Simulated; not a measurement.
# MgF2 (P4_2/mnm): Co_Mg, q = +1, part 2 of 2

Aim: the structure, spin and electronic states of Co_Mg in MgF2 (P4_2/mnm) with charge +1. The model is a cell of 72 host atoms with 1 Mg taken out and 1 Co put in.

Plane-wave PAW DFT, PBEsol; relaxation and single points of a defect supercell at fixed charge in a uniform background.

So far: The starting structure; Relaxation, PBEsol.

## (3) Single point

Level of this step: plane-wave PAW DFT, PBEsol; single point of a charged defect supercell on the structure relaxed with PBEsol; PAW set soft_1.

The relaxed structure is kept and the sampling changed to a 2×2×2 shifted mesh. This run also reports how far each state near the gap is spread.

The sampling is now a 2×2×2 shifted mesh.

Contents of qp1.point/input.yaml:

```yaml
crystal:
  checkpoint: "../qp1.relax.run"
  host: checkpoint
total_charge: 1
basis:
  ecutwfc: 420
  xc_grid: 2
hamiltonian:
  xc: pbesol
  pseudopotentials: { kind: paw, paw: { folder: soft_1 }, xc_functional: pbe }
kpoints:
  mp_grid: { grid: [2, 2, 2], shift: [0.5, 0.5, 0.5] }
scf:
  occupations: { method: fermi_dirac, width: 0.01 }
  max_iter: 100
output:
  forces: true
  eigenvalues: true
  charged_corrections:
    epsilon: [2.03, 2.03, 2.06]
    static_epsilon: [5.73, 5.73, 4.84]
    defect_position: [0.5, 0.5, 0.666667]
  eigenstates: { localisation: true }
  populations: true
checkpoint:
  read: "../qp1.relax.run"
  write: "../qp1.point.run"
  compress: false
  write_wavefunctions: false
  write_every: 100000
```

Command:

```bash
$ dft run input.yaml --threads 4 --pin off --max-ram 15073MiB --backend cpu --events-out ev --progress --plain --runs-dir out
```

Numbers of over 12 decimals in the logs are rounded to 6 here.

The log of the run:

```text
[...]
crystal.checkpoint: the structure is that of <dir>, a `relax` run, at its step 5: its result, under pbesol at a charge of 1 e; 72 atoms read, 0 with a starting moment; crystal.structure_sha256 for this input is
[...]
Crystal: 72 atoms, lattice volume = 791.292 Å³
Basis set: ecut = 420 eV, 15483 PW (Γ), exchange–correlation on 128×128×128 points (8 copies of the dense FFT grid, shifted against one another)
Bands: 363, of which v1, the nominal top of the filled ones, is band 291 counted from 1 (290 counted from 0)
Symmetry: 1 space group operations
[...]
k-points: 4 of 8 (time reversal used)
[...]
Stability of the state it starts from, as read at its close in the unpolarized treatment: not read negative (Ritz values of 1 − χ₀K, real part plus size of imaginary part, from 1.1 to 1.2, by its mixing steps under no symmetry)
[...]
iter 1 solved again at ethr=6.47e-8 eV; its pass at ethr=3.10e-3 eV (dr2=3.76e-4 eV) is discarded
[...]
SCF iter   4: F=-87610.615824 eV  HF=-87610.615824 eV  |F-HF|=2.52e-8  |Δ(HF+E_count)|=   1.16e-7  Δρ=2.75e-6  dr2=2.03e-8  ethr=1.72e-11  ⟨swp⟩=4.0  Hψ=5674  notcnv=0
SCF 1 converged in 4 iterations: F = -87610.615824 eV  dr2 = 2.03e-8
[...]
SCF converged after 4 iterations
Free energy (F): -87610.615824 eV
[...]
Internal energy: -87610.615824 eV  (E = F + TS)
E sigma→0 (E₀):  -87610.615824 eV
Fermi energy:    4.554673 eV
[...]
--- Forces (eV/Å), atoms counted from 1 ---
  atom   1  Mg     0.00173110     0.00147871    -0.00006834
  atom   2  Mg     0.00010177     0.00058458    -0.00114530
  [... 12 atoms left out ...]
  atom  15  F      0.00151963     0.00122292    -0.00081858
  [... 12 atoms left out ...]
  atom  28  F     -0.00035978    -0.00013977    -0.00000808
  [... 5 atoms left out ...]
  atom  34  F     -0.00036624     0.00077722    -0.00014484
  [... 13 atoms left out ...]
  atom  48  F      0.00082121    -0.00100592     0.00050619
  [... 4 atoms left out ...]
  atom  53  F     -0.00009529     0.00008647     0.00006325
  atom  54  F      0.00020232     0.00047088    -0.00087151
  [... 1 atom left out ...]
  atom  56  Mg    -0.00013699    -0.00069138    -0.00319215
  [... 5 atoms left out ...]
  atom  62  Mg    -0.00003059     0.00079738     0.00316646
  [... 5 atoms left out ...]
  atom  68  Co     0.00010818     0.00046498     0.00029523
  [... 2 atoms left out ...]
  atom  71  F     -0.00109376    -0.00121344     0.00039066
  [... 1 atom left out ...]
  max |Σ_I F_I| component: 1.16e-5 eV/Å
[...]
F Makov-Payne    = n/a  (the rows are of the electrons' constant alone; dft place-levels tells what screens the charge)
[...]
--- Band table (eV) ---
[...]
[... further k-points left out ...]
--- Löwdin populations: 72 sites ---
  site symbol       q [e]
     0     Mg      8.3419
     1     Mg      8.3413
  [... 12 atoms left out ...]
    14      F      7.6082
  [... 12 atoms left out ...]
    27      F      7.6055
  [... 5 atoms left out ...]
    33      F      7.6054
  [... 13 atoms left out ...]
    47      F      7.6055
  [... 4 atoms left out ...]
    52      F      7.7753
    53      F      7.6055
  [... 1 atom left out ...]
    55     Mg      8.3405
  [... 5 atoms left out ...]
    61     Mg      8.3405
  [... 5 atoms left out ...]
    67     Co     15.5716
  [... 2 atoms left out ...]
    70      F      7.6082
  [... 1 atom left out ...]
  spilling = 0.004153 (of n_electrons = 582.000000)
```

Wall time 45 s (4 threads of Intel Xeon 6975P-C (Granite Rapids), shared host); peak memory 4.9 GiB; 2.7 min of CPU time.

The column dr2 measures how far the density is from self-consistency, as an energy; F and HF (Harris–Foulkes) agree once it is small.

Under PBEsol at a 2×2×2 shifted mesh the largest force component on this structure is 0.00 eV/Å.

States next to the filling edge at the first k-point, on the run's own zero (eigenstates.tsv). The participation number counts the atoms that a state is spread over, of 72; bands count from 0.

| spin | band | energy (eV) | occupation | participation | largest share on | share |
| --- | --- | --- | --- | --- | --- | --- |
| both | 285 | 2.034 | 2.00 | 32.5 | F11 | 0.06 |
| both | 286 | 2.038 | 2.00 | 24.5 | F5 | 0.09 |
| both | 287 | 2.225 | 2.00 | 39.9 | F24 | 0.04 |
| both | 288 | 3.618 | 2.00 | 1.4 | Co68 | 0.83 |
| both | 289 | 3.725 | 2.00 | 1.6 | Co68 | 0.79 |
| both | 290 | 3.842 | 2.00 | 1.6 | Co68 | 0.79 |
| both | 291 | 5.268 | 0.00 | 2.0 | Co68 | 0.70 |
| both | 292 | 5.295 | 0.00 | 2.0 | Co68 | 0.70 |
| both | 293 | 9.762 | 0.00 | 70.7 | F22 | 0.02 |
| both | 294 | 10.972 | 0.00 | 54.4 | F3 | 0.03 |
| both | 295 | 11.007 | 0.00 | 56.0 | F21 | 0.03 |

Under PBEsol at the first k-point of a 2×2×2 shifted mesh, the highest filled state is spread over 2 of 72 atoms, and the lowest empty one, 1.43 eV above it, is spread over 2 of 72 atoms.

Valence electrons by atom (Löwdin), nearest atoms first, with the excess over far atoms of the same element, which can also hold differences between inequivalent host sites (the log counts sites from 0):

| atom | distance from the centre (Å) | electrons | excess |
| --- | --- | --- | --- |
| Co68 | 0.01 | 15.572 | - |
| F48 | 1.85 | 7.605 | -0.169 |
| F15 | 1.85 | 7.608 | -0.166 |
| F54 | 1.86 | 7.605 | -0.169 |
| F28 | 1.86 | 7.605 | -0.169 |
| F71 | 1.86 | 7.608 | -0.166 |
| F34 | 1.86 | 7.605 | -0.169 |
| Mg62 | 3.08 | 8.341 | -0.001 |

From the caveats of place-levels on the PBEsol run of this state at a 2×2×2 shifted mesh, each cut to its opening words:

- charge +1: its alignment with the host at atomic sites is doubtful: the mean over the far sites moves by +0.0531 eV from their farther parts to their nearer, more than [...]

## (4) Summary of results

```yaml
charge: +1
total_moment: none, the run has no spin polarisation
energy_gained_in_the_first_finished_relaxation_of_this_state_as_set_up: 2.04 eV, from the randomly displaced start
largest_displacement_from_the_ideal_sites: 0.15 Å
neighbours_of_co68: F 1.86, F 1.86, F 1.86, F 1.86, F 1.86, F 1.86 Å
correction_by_place_levels_image_charge_and_alignment_pbesol: 0.45 eV
move_of_co68_off_its_site: 0.00 Å
highest_filled_state_at_the_first_k_point: spread over 2 of 72 atoms
lowest_empty_state_at_the_first_k_point: 1.43 eV above it, spread over 2 of 72 atoms
```

In words: At charge +1 the cell relaxes by 2.04 eV from its start (a figure that depends in part on that start) in its first finished relaxation; after the last one (PBEsol) atoms stand up to 0.15 Å from the ideal sites; at the first k-point the highest filled state is spread over 2 of 72 atoms and the lowest empty one lies 1.43 eV above it. place-levels (PBEsol) holds charge +1 at 0 μB (lowest), 4 μB (0.19 eV over the lowest) and 2 μB (0.42 eV over the lowest), and puts (+1/0) at 2.06 eV above the valence top, with a gap of 6.89 eV. The energy fell by 2.035 eV from the randomly displaced start; against the sites as typed, F28 ends farthest off, by 0.15 Å, once the mean shift is taken out. Against a neutral run at the same places, place-levels reads the difference in charge as narrow (1.11 Å where it is widest against the cell, wide from 1.59 Å); the carrier so read can be that of either run. Limits: PBEsol makes the gap too small and tends to spread out bound carriers.

[Logs are printed without paths, hosts, clocks, repeated set-up lines and the standing remarks that a program may print on its own settings, such as how far it seeks lower states.]

[Hosts, paths, dates, database ids (printed as entryN), source tags and the programs' standing remarks are cut or masked in the printed files.]

[A defect's name tells the site on which it was built; relaxed atoms can leave that site.]

[For some hosts the program warned that the k-mesh of the response run may be too coarse for force constants and the static dielectric constant; such warnings are not shown here.]
